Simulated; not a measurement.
# Bands by layer and vacuum level of bilayer HfNCl, part 2 of 4

Aim: the bands that angle-resolved photoemission would see on bilayer HfNCl, and the vacuum level. Spin–orbit coupling is left out of the bands unless a step names it.

DFT, PBEsol, plane-wave PAW, default files, scalar-relativistic.

So far, gap on the k-mesh (eV): step 2 (relaxing the atoms) 2.20.

## (3) Layer-resolved bands, DOS and potential

The main run: bands along the zone's path, each state's share in the top and middle regions, the DOS and the planar potential.

Input file input.yaml:

```yaml
crystal:
  lattice:
    - [3.5645868965, -3.0e-10, 0.0]
    - [-1.782293448, 3.0870228065, 0.0]
    - [0.0, 0.0, 30.7283645814]
  atoms:
    - { symbol: Cl, position: [0.0, 0.0, 0.7447945795] }
    - { symbol: Hf, position: [0.3333333333, 0.6666666667, 0.6868394016] }
    - { symbol: "N", position: [0.6666666667, 0.3333333333, 0.6726548718] }
    - { symbol: "N", position: [0.3333333333, 0.6666666667, 0.617208587] }
    - { symbol: Hf, position: [0.6666666667, 0.3333333333, 0.6030409667] }
    - { symbol: Cl, position: [0.0, 0.0, 0.5454709503] }
    - { symbol: Cl, position: [0.3333333333, 0.6666666667, 0.4545290497] }
    - { symbol: Hf, position: [0.6666666667, 0.3333333333, 0.3969590333] }
    - { symbol: "N", position: [0.0, 0.0, 0.382791413] }
    - { symbol: "N", position: [0.6666666667, 0.3333333333, 0.3273451282] }
    - { symbol: Hf, position: [0.0, 0.0, 0.3131605984] }
    - { symbol: Cl, position: [0.3333333333, 0.6666666667, 0.2552054205] }
kpoints:
  mp_grid: { grid: [12, 12, 1] }
scf:
  occupations: { method: fermi_dirac, width: 0.02 }
  n_extra_bands: 12
hamiltonian:
  xc: pbesol
  pseudopotentials: { kind: paw }
output:
  forces: true
  write_potential: true
  volumetric_format: []
  dos:
    projected: true
    de: 0.05
    e_range: [-30, 12]
    method: { smearing: { sigma: 0.12, scheme: gaussian } }
  eigenstates:
    kpoints:
      - [0.33333333, 0.33333333, 0.0]
      - [0.3125, 0.3125, 0.0]
      - [0.29166667, 0.29166667, 0.0]
      - [0.27083333, 0.27083333, 0.0]
      - [0.25, 0.25, 0.0]
      - [0.22916667, 0.22916667, 0.0]
      # [... 30 more points ...]
      - [0.375, 0.25, 0.0]
      - [0.35416667, 0.29166667, 0.0]
    e_range: [-8.0, 6.0]
    unfold:
      supercell_matrix: [[1, 0, 0], [0, 1, 0], [0, 0, 1]]
      layers:
        axis: 3
        edges: [0.125032, 0.355068, 0.400136, 0.599864, 0.644931, 0.874967]
```

Run with:

```bash
$ dft run input.yaml --threads 4 --pin off --max-ram 11264MiB --backend cpu --events-out ev --progress --plain --runs-dir out
```

Numbers of over 12 decimals in the logs are rounded to 6 here.

Log:

```text
[...]
Crystal: 12 atoms, lattice volume = 338.134 Å³
Basis set: ecut = 420 eV, 6529 PW (Γ), exchange–correlation on 48×48×432 points (8 copies of the dense FFT grid, shifted against one another)
Bands: 88, of which v1, the nominal top of the filled ones, is band 76 counted from 1 (75 counted from 0)
Symmetry: 12 space group operations
[...]
k-points: 19 of 144
[...]
SCF iter   1: F=—  HF=-68172.261986 eV  |F-HF|=—  |Δ(HF+E_count)|=         —  Δρ=7.42e-3  dr2=4.10e-1  ethr=1.77e-3  ⟨swp⟩=7.6  Hψ=6659  notcnv=0  defer=6
[...]
SCF iter   9: F=-68172.184298 eV  HF=-68172.184298 eV  |F-HF|=1.94e-9  |Δ(HF+E_count)|=   5.56e-8  Δρ=1.77e-6  dr2=1.20e-8  ethr=6.58e-11  ⟨swp⟩=18.6  Hψ=16543  notcnv=0
SCF 1 converged in 9 iterations: F = -68172.184298 eV  dr2 = 1.20e-8
[...]
NSCF: frozen V_eff on 38 k-points
[...]
SCF converged after 9 iterations
Free energy (F): -68172.184298 eV
[...]
Internal energy: -68172.184298 eV  (E = F + TS)
E sigma→0 (E₀):  -68172.184298 eV
Fermi energy:    4.911234 eV
[...]
--- Forces (eV/Å), atoms counted from 1 ---
  atom   1  Cl     0.00000000     0.00000000     0.05374708
  atom   2  Hf     0.00000000     0.00000000     0.06573523
  atom   3  N     -0.00000000    -0.00000000     0.00422936
  atom   4  N      0.00000000     0.00000000     0.01770049
  atom   5  Hf    -0.00000000    -0.00000000     0.01848119
  atom   6  Cl    -0.00000000    -0.00000000     0.00479186
  atom   7  Cl     0.00000000     0.00000000    -0.00479186
  atom   8  Hf     0.00000000     0.00000000    -0.01848119
  atom   9  N     -0.00000000     0.00000000    -0.01770049
  atom  10  N      0.00000000     0.00000000    -0.00422936
  atom  11  Hf    -0.00000000    -0.00000000    -0.06573523
  atom  12  Cl    -0.00000000    -0.00000000    -0.05374708
  max |Σ_I F_I| component: 6.48e-17 eV/Å
--- Band table (eV; the first three rows and the last of 19) ---
  k-point 0: bands = [... 72 lower, 2.4623, 2.4623, 3.6117, 3.8187, 7.1460, 7.1460, 7.1463, 7.1463, ... 8 higher]
  k-point 1: bands = [... 72 lower, 2.4224, 2.4759, 3.6423, 3.7693, 7.2018, 7.2079, 7.2130, 7.2360, ... 8 higher]
  k-point 2: bands = [... 72 lower, 2.3692, 2.4392, 3.5579, 3.5807, 7.3136, 7.3523, 7.3649, 7.3862, ... 8 higher]
  k-point 18: bands = [... 72 lower, 2.4155, 2.4155, 3.5998, 3.5998, 6.0233, 6.0233, 7.2917, 7.2917, ... 8 higher]
```

Elapsed: 24 s, on 4 threads of Arm Neoverse V2, shared host; peak memory 1.3 GiB; 95 s of CPU time.

This step gave:

```yaml
free_energy: -68172.1843 eV
fermi_energy: 4.911 eV
zero_of_energy: valence-band maximum
share_of_occupied_states_in_no_projected_shell: 0.0029 of the occupied states in the window
ionisation_potential_upper_face: 6.560 eV
upper_vacuum_level_less_the_lowest_empty_level_kohn_sham_affinity: 4.355 eV
ionisation_potential_lower_face: 6.560 eV
```

A(k,E), total over k along the path and E. Zero: valence-band maximum.

Values in eV⁻¹, 12 rows by 16 columns, each cell a mean:
```
0.3 1.2 3.2 4.2 4.4 3.8 4.8 4.4 3.3 3.1 4.7 4.3 4.0 3.4 1.1 0.3
2.0 1.4 2.0 2.1 3.1 4.5 5.3 5.1 4.1 3.1 1.3 1.8 2.1 1.6 1.4 2.0
2.0 1.8 0.3 0.1 0.2 0.2 0.2 0.2 0.2 0.1 0.1 0.1 0.1 0.7 1.9 2.0
0.2 0.1 0.1 0.1 0.1 0.1 0.1 0.1 0.1 0.1 0.1 0.1 0.1 0.1 0.1 0.2
0.3 0.2 0.1 0.2 0.2 0.4 0.7 0.6 0.3 0.2 0.1 0.1 0.2 0.2 0.2 0.3
2.1 2.2 2.2 2.1 2.0 1.9 1.7 1.8 2.0 2.1 2.2 3.1 3.8 3.7 2.9 2.1
4.1 4.6 5.2 5.5 5.4 6.6 7.7 7.5 5.9 4.8 4.4 3.2 2.5 2.5 3.6 4.1
4.1 3.5 3.6 4.4 4.9 3.7 2.4 2.6 4.4 5.6 5.7 6.1 6.4 5.6 4.0 4.2
6.6 7.0 6.4 6.1 5.8 5.7 5.7 5.8 5.5 6.0 5.5 5.1 5.4 6.2 6.6 6.4
6.0 5.1 5.8 5.2 5.2 5.9 6.2 6.0 5.7 4.5 4.7 4.9 4.4 4.4 5.4 6.1
1.6 1.9 1.6 1.4 1.1 0.5 0.3 0.3 0.9 1.6 2.0 2.0 1.8 1.9 2.1 1.7
0.1 0.1 0.1 0.1 0.1 0.1 0.1 0.1 0.1 0.1 0.1 0.3 0.6 0.3 0.1 0.1
```
Columns: k along the path (Å⁻¹) from 0 to 2.78; rows upwards: E (eV) from -6.61 to 4.70.

A(k,E), top over k along the path and E. Zero: valence-band maximum.

Values in eV⁻¹, 12 rows by 16 columns, each cell a mean:
```
0.08 0.30 0.78 1.07 1.11 0.95 1.20 1.10 0.83 0.79 1.19 1.07 0.99 0.85 0.28 0.08
0.50 0.34 0.49 0.52 0.77 1.11 1.32 1.25 1.01 0.77 0.32 0.45 0.51 0.40 0.34 0.50
0.49 0.46 0.07 0.03 0.04 0.05 0.06 0.06 0.04 0.03 0.03 0.03 0.04 0.17 0.48 0.49
0.05 0.03 0.02 0.02 0.02 0.03 0.03 0.03 0.03 0.02 0.02 0.02 0.02 0.02 0.03 0.05
0.07 0.05 0.04 0.04 0.05 0.11 0.17 0.15 0.08 0.04 0.04 0.04 0.04 0.04 0.05 0.07
0.52 0.56 0.55 0.52 0.51 0.48 0.44 0.45 0.50 0.52 0.54 0.79 0.95 0.93 0.73 0.53
1.02 1.16 1.32 1.41 1.36 1.67 1.91 1.90 1.51 1.23 1.11 0.79 0.61 0.62 0.89 1.01
1.05 0.87 0.88 1.10 1.28 0.92 0.58 0.64 1.12 1.42 1.45 1.57 1.63 1.43 1.03 1.05
1.73 1.86 1.66 1.55 1.43 1.43 1.48 1.49 1.37 1.47 1.34 1.21 1.30 1.52 1.71 1.66
1.48 1.22 1.39 1.33 1.39 1.49 1.50 1.48 1.48 1.17 1.22 1.29 1.13 1.14 1.34 1.52
0.35 0.44 0.36 0.26 0.19 0.09 0.06 0.07 0.14 0.34 0.48 0.47 0.42 0.46 0.48 0.37
0.03 0.03 0.03 0.02 0.02 0.02 0.02 0.02 0.02 0.02 0.03 0.07 0.13 0.08 0.03 0.03
```
Columns: k along the path (Å⁻¹) from 0 to 2.78; rows upwards: E (eV) from -6.61 to 4.70.

A(k,E), middle over k along the path and E. Zero: valence-band maximum.

Ten even steps from '_' (0.02 eV⁻¹) to '@' (3.66 eV⁻¹), each cell a mean:
```
________::::::----::--==++++--::..::::::::::::::--::________
______......::::::::::......::::::::------::....__....______
......____....::--====++++++======--..____......______......
______..__________________________________________..________
......________________________________________________......
____________________________________________________________
____________________________________________________________
____________________________________________________________
____________________________________________________________
______________....::::......::::....________________________
______..........__________________......::::::::::::..______
::::::..::::::::::--==**%%##====------::::........____..::::
..::--======++****##@@@@##%%@@%%**==--::......__....::--::..
----------------==**==--::::--++++==++**####++++++==--::----
........--====++==::..__..____..--**++====++####**++==......
##%%%%%%**++====++++====--==============----------++##@@%%##
%%##**++++**##++==----------------==++**++++++++++++++++**%%
::--==++++--::::::::--==++==--::::::--==++++++======++++==::
++====--------::::::..______..::::::::..______________..==++
______________________________________..::::......::::..____
____________________________________________......__________
____________________________________________________________
```
Columns: k along the path (Å⁻¹) from 0 to 2.78; rows upwards: E (eV) from -6.61 to 4.70.

Peaks of A(k,E) at the labelled points: for each region the eleven nearest the zero at most, each over 6 % of that point's highest, and the highest may be left out; weight and spread sum the levels within three half widths or 0.3 eV, so near peaks share levels. Peaks of the spectral function, the first 40 of 91 rows:

| point | weight on | E (eV) | A (1/eV) | weight near the peak | rms spread of levels (eV) |
| --- | --- | --- | --- | --- | --- |
| K | total | -4.71 | 14.45 | 4 | 0.032 |
| K | total | -3.91 | 16.29 | 6 | 0.086 |
| K | total | -3.19 | 15.1 | 4 | 0.024 |
| K | total | -2.31 | 12.3 | 4 | 0.059 |
| K | total | -1.41 | 15.96 | 4 | 0.008 |
| K | total | -0.23 | 8.01 | 2 | 0 |
| K | total | 2.21 | 7.96 | 2 | 0 |
| K | total | 3.47 | 8.053 | 2 | 0 |
| K | top | -4.69 | 3.125 | 0.904 | 0.035 |
| K | top | -3.89 | 4.203 | 1.531 | 0.077 |
| K | top | -3.19 | 4.121 | 1.076 | 0.022 |
| K | top | -2.31 | 3.73 | 0.998 | 0.034 |
| K | top | -1.41 | 3.949 | 0.993 | 0.007 |
| K | top | -0.23 | 1.998 | 0.499 | 0 |
| K | top | 2.21 | 1.989 | 0.5 | 0 |
| K | top | 3.47 | 2.015 | 0.5 | 0 |
| K | middle | -4.71 | 5.848 | 1.536 | 0.024 |
| K | middle | -3.89 | 4.812 | 1.953 | 0.095 |
| K | middle | -3.71 | 3.391 | 1.953 | 0.095 |
| K | middle | -3.21 | 6.287 | 1.614 | 0.02 |
| K | middle | -2.29 | 2.415 | 0.854 | 0.069 |
| K | middle | -1.41 | 3.436 | 0.855 | 0.006 |
| K | middle | -0.23 | 0.575 | 0.137 | 0 |
| K | middle | 2.21 | 1.24 | 0.31 | 0 |
| K | middle | 3.47 | 1.7 | 0.421 | 0 |
| Γ | total | -4.41 | 5.529 | 6 | 0.114 |
| Γ | total | -4.11 | 20.69 | 6 | 0.102 |
| Γ | total | -3.85 | 6.665 | 6 | 0.102 |
| Γ | total | -3.51 | 17.5 | 5 | 0.054 |
| Γ | total | -2.53 | 4.481 | 1 | 0 |
| Γ | total | -2.07 | 4.676 | 1 | 0 |
| Γ | total | -1.39 | 23.74 | 8 | 0.061 |
| Γ | total | -0.21 | 4.686 | 2 | 0.104 |
| Γ | total | -0.01 | 4.648 | 2 | 0.104 |
| Γ | total | 3.33 | 16.26 | 4 | 0 |
| Γ | total | 3.73 | 8.316 | 2 | 0.018 |
| Γ | top | -4.11 | 5.293 | 1.636 | 0.113 |
| Γ | top | -3.85 | 2.091 | 1.636 | 0.113 |
| Γ | top | -3.51 | 4.528 | 1.275 | 0.053 |
| Γ | top | -2.53 | 1.241 | 0.282 | 0 |

The DOS has structure finer than the step of the table below, so its rows give means over 1 eV, whole bins alone (the curve runs from -17.1 to 4.47 eV). Peaks (eV: height): total -10.8: 222; Hf 4f -10.8: 221; Cl 3p -3.9: 7.74, -3.2: 8.76, -2.3: 7.23, -0.5: 1.64; N 2p -3.9: 5.48, -3.2: 4.11, -1.5: 4.72, -0.6: 6.16; Hf 5d -3.9: 3.52, -3.2: 3.65, 3.6: 7.11, 4.1: 5.69.

* holds the states left over by the projection beside any projected weight of its own. DOS against E, zero at the valence-band maximum; means over each step; 7 of 9 lines; values in states/eV/cell:

```csv
E (eV),total,Hf 4f,Cl 3p,N 2p,Hf 5d,N 2s,Hf 6s
-16,0.00501,0,1.0e-5,1.3e-5,1.3e-5,4.0e-4,0.00132
-15,4.98,0.00734,0.0251,0.0179,0.209,0.120,0.456
-14,3.26,0.0145,0.0113,0.00959,0.220,0.130,0.0884
-13,6.69,0.426,0.0127,0.0340,1.15,4.14,0.439
-12,1.07,0.0890,0.00198,0.00116,0.226,0.706,0.00553
-11,55.5,54.8,0.0196,0.120,0.130,0.283,0.0395
-10,0.545,0.494,9.8e-4,0.00150,0.0147,0.0290,0.00211
-9,0,0,0,0,0,0,0
-8,0,0,0,0,0,0,0
-7,0,0,0,0,0,0,0
-6,0.393,0.00106,0.100,0.137,0.106,3.8e-4,0.0434
-5,4.12,0.0110,1.36,1.36,0.960,0.0201,0.301
-4,12.8,0.0197,5.70,3.62,2.68,0.103,0.301
-3,10.5,0.0199,5.80,2.34,1.94,0.0748,0.165
-2,11.3,0.0390,6.08,3.57,1.28,0.0415,0.0892
-1,6.93,0.0279,1.96,3.82,0.941,0.0107,0.0469
0,2.00,0.00736,0.349,1.39,0.182,0.00287,0.0211
1,0,0,0,0,0,0,0
2,0.367,2.3e-4,0.0205,0.0453,0.291,1.7e-4,0.00356
3,2.53,0.00157,0.0504,0.279,2.04,0.0111,0.0697
```

This run's widths, added to any smearing of the DOS itself: Gaussian 0.2 eV, Lorentzian 0.2 eV plus 0.05 an eV of depth. Table of intensity by binding energy, zero at the valence-band maximum; values in % of the maximum within 13 eV:

| binding energy (eV) | 21.2 eV | 60 eV | 600 eV | 1486.7 eV | 5950 eV |
| --- | --- | --- | --- | --- | --- |
| -1 | 1.99 | 1.53 | 0.131 | 0.140 | 0.227 |
| 0 | 13.4 | 11.2 | 0.238 | 0.276 | 0.660 |
| 1 | 45.1 | 35.0 | 0.544 | 0.730 | 2.30 |
| 2 | 84.0 | 50.5 | 1.20 | 1.46 | 4.14 |
| 3 | 78.8 | 43.4 | 1.23 | 1.64 | 5.25 |
| 4 | 96.2 | 58.0 | 1.43 | 2.02 | 7.02 |
| 5 | 33.1 | 21.4 | 0.823 | 1.08 | 3.26 |
| 6 | 6.17 | 4.69 | 0.730 | 0.781 | 1.22 |
| 7 | 1.94 | 2.45 | 1.07 | 1.09 | 1.27 |
| 8 | 1.06 | 2.85 | 1.93 | 1.95 | 2.09 |
| 9 | 0.678 | 5.38 | 4.55 | 4.57 | 4.73 |
| 10 | - | 21.3 | 20.3 | 20.4 | 20.6 |
| 11 | - | 85.1 | 84.7 | 84.7 | 84.8 |
| 12 | - | 18.9 | 10.7 | 10.8 | 12.3 |
| 13 | - | 25.5 | 4.35 | 4.77 | 8.87 |
| 14 | - | 14.8 | 2.22 | 2.81 | 9.15 |
| 15 | - | 13.3 | 1.59 | 2.30 | 10.0 |
| 16 | - | 3.32 | 0.721 | 0.862 | 2.40 |
| 17 | - | 1.52 | 0.458 | 0.509 | 1.06 |

Maxima picked by a test of local sharpness, so broad peaks and shoulders can be missing; peaks within 0.45 eV of a curve's cut are left out. Valence peaks, by row:

| photon energy (eV) | binding energy (eV) | height (% of the maximum within 13 eV) | main shell | its share (%) |
| --- | --- | --- | --- | --- |
| 21.2 | 3.857 | 100 | Cl 3p | 45.64 |
| 21.2 | 3.308 | 97.39 | Cl 3p | 49.48 |
| 21.2 | 1.708 | 85.91 | Cl 3p | 50.27 |
| 21.2 | 0.6075 | 53.17 | N 2p | 63.88 |
| 60 | 14.51 | 20.14 | Cl 3s | 75.6 |
| 60 | 12.71 | 28.78 | N 2s | 63.37 |
| 60 | 10.81 | 100 | Hf 4f | 95.3 |
| 60 | 3.857 | 60.5 | N 2p | 52.16 |
| 60 | 3.357 | 56.09 | N 2p | 48.52 |
| 60 | 1.657 | 54.33 | N 2p | 61.1 |
| 60 | 0.6075 | 45.15 | N 2p | 82.64 |
| 600 | 10.81 | 100 | Hf 4f | 99.89 |
| 1487 | 10.81 | 100 | Hf 4f | 99.81 |
| 5950 | 14.56 | 14.64 | Cl 3s | 84.37 |
| 5950 | 10.81 | 100 | Hf 4f | 99.04 |
| 5950 | 3.908 | 7.218 | Hf 5d | 66.13 |

The planar mean, electrostatic potential oscillates, so the rows of the table below give means over windows of 2.28 Å about each position, cut where the curve ends. Its maxima inside the range that stand out by 2 % of the span (Å: eV): 8.7: -1.67, 11.0: 1.08, 13.2: -1.74, 15.4: 5.83, 17.5: -1.74, 19.8: 1.08, 22.1: -1.67. Its minima: 8.0: -5.26, 10.0: -14.4, 11.9: -14.4, 13.9: -5.37, 16.8: -5.37, 18.8: -14.4, 20.8: -14.4, 22.8: -5.26.

From the valence-band maximum. The planar mean, electrostatic potential by z; means over each step:

```csv
z (Å),"planar mean, electrostatic potential (eV)"
1.14,6.56
3.42,6.56
5.70,6.38
7.98,-2.18
10.26,-6.96
12.54,-7.81
14.82,1.52
17.10,-3.38
19.38,-7.04
21.66,-7.40
23.94,2.95
26.22,6.56
28.50,6.56
```

Shapes are the site's partial DOS without matrix elements, which overweights lines from ligand s bands. Table of intensity by emission energy less the core level's binding energy, zero at the valence-band maximum; read off at these points; 7 of 10 lines; values in % of the unpolarised maximum:

```csv
emission energy less the core level's binding energy (eV),Cl K-beta,"Cl K-beta, E along x","Cl K-beta, E along y","Cl K-beta, E along z","Cl L2,3",Hf L-beta5,N K
-17.00,0.312,0.299,0.299,0.338,4.74,12.7,0.125
-16.50,0.352,0.332,0.332,0.392,7.88,14.7,0.149
-16.00,0.413,0.380,0.380,0.481,15.7,17.0,0.195
-15.50,0.512,0.451,0.451,0.634,36.8,19.5,0.299
-15.00,0.637,0.537,0.537,0.836,77.5,22.3,0.471
-14.50,0.708,0.588,0.588,0.948,99.0,25.1,0.571
-14.00,0.698,0.597,0.597,0.901,65.0,27.6,0.572
-13.50,0.698,0.627,0.627,0.840,30.2,29.7,0.697
-13.00,0.739,0.695,0.695,0.827,15.7,31.1,0.812
-12.50,0.782,0.760,0.760,0.828,8.60,31.5,0.725
-12.00,0.830,0.815,0.815,0.860,4.94,31.0,0.714
-11.50,0.932,0.916,0.916,0.962,3.30,30.1,1.24
-11.00,1.08,1.06,1.06,1.13,2.60,29.0,2.25
-10.50,1.21,1.18,1.18,1.26,2.07,28.2,2.05
-10.00,1.30,1.28,1.28,1.35,1.49,27.9,1.10
-9.50,1.46,1.43,1.43,1.50,1.13,28.2,0.725
-9.00,1.71,1.68,1.68,1.75,0.913,29.4,0.693
-8.50,2.06,2.04,2.04,2.12,0.765,31.5,0.778
-8.00,2.57,2.54,2.54,2.65,0.656,34.7,0.949
-7.50,3.34,3.29,3.29,3.43,0.576,39.2,1.24
-7.00,4.57,4.52,4.52,4.69,0.521,45.2,1.80
-6.50,6.87,6.82,6.82,6.97,0.502,52.7,3.22
-6.00,11.7,11.7,11.7,11.8,0.603,61.7,8.43
-5.50,21.4,20.6,20.6,23.0,1.11,71.7,21.5
-5.00,38.0,34.9,34.9,44.2,2.00,81.7,38.1
-4.50,62.9,58.3,58.3,72.2,2.61,90.6,59.6
-4.00,87.1,84.2,84.2,92.7,3.05,97.0,87.5
-3.73,94.9,94.3,94.3,96.1,3.03,99.0,92.9
-3.50,98.4,100,100,94.6,2.83,99.8,89.1
-3.13,100.0,106,106,87.4,2.23,99.6,73.9
-3.00,99.7,107,107,84.8,1.95,99.0,68.6
-2.83,99.2,107,107,82.7,1.58,98.0,64.0
-2.50,98.6,105,105,85.3,1.10,95.0,67.6
-2.00,94.2,95.1,95.1,92.4,0.788,88.6,89.8
-1.50,75.1,73.7,73.7,77.9,0.504,80.6,99.8
-1.00,46.5,45.9,45.9,47.6,0.331,71.7,97.7
-0.50,27.0,26.7,26.7,27.6,0.387,62.3,92.1
0.00,15.1,14.7,14.7,16.0,0.342,53.2,41.0
0.50,8.01,7.77,7.77,8.47,0.178,44.8,8.14
1.00,4.89,4.83,4.83,5.01,0.129,37.5,2.40
```

(Continued in part 3 of 4.)

[Logs are printed without paths, hosts, clocks, repeated set-up lines and the standing remarks that a program may print on its own settings, such as how far it seeks lower states.]

[Hosts, paths, dates, database ids (printed as entryN), source tags and the programs' standing remarks are cut or masked in the printed files.]

[Maps of the electrostatic potential energy from the program leave out the sawtooth potential of an applied field or a dipole correction, so their vacuum need not be flat; work functions include it.]
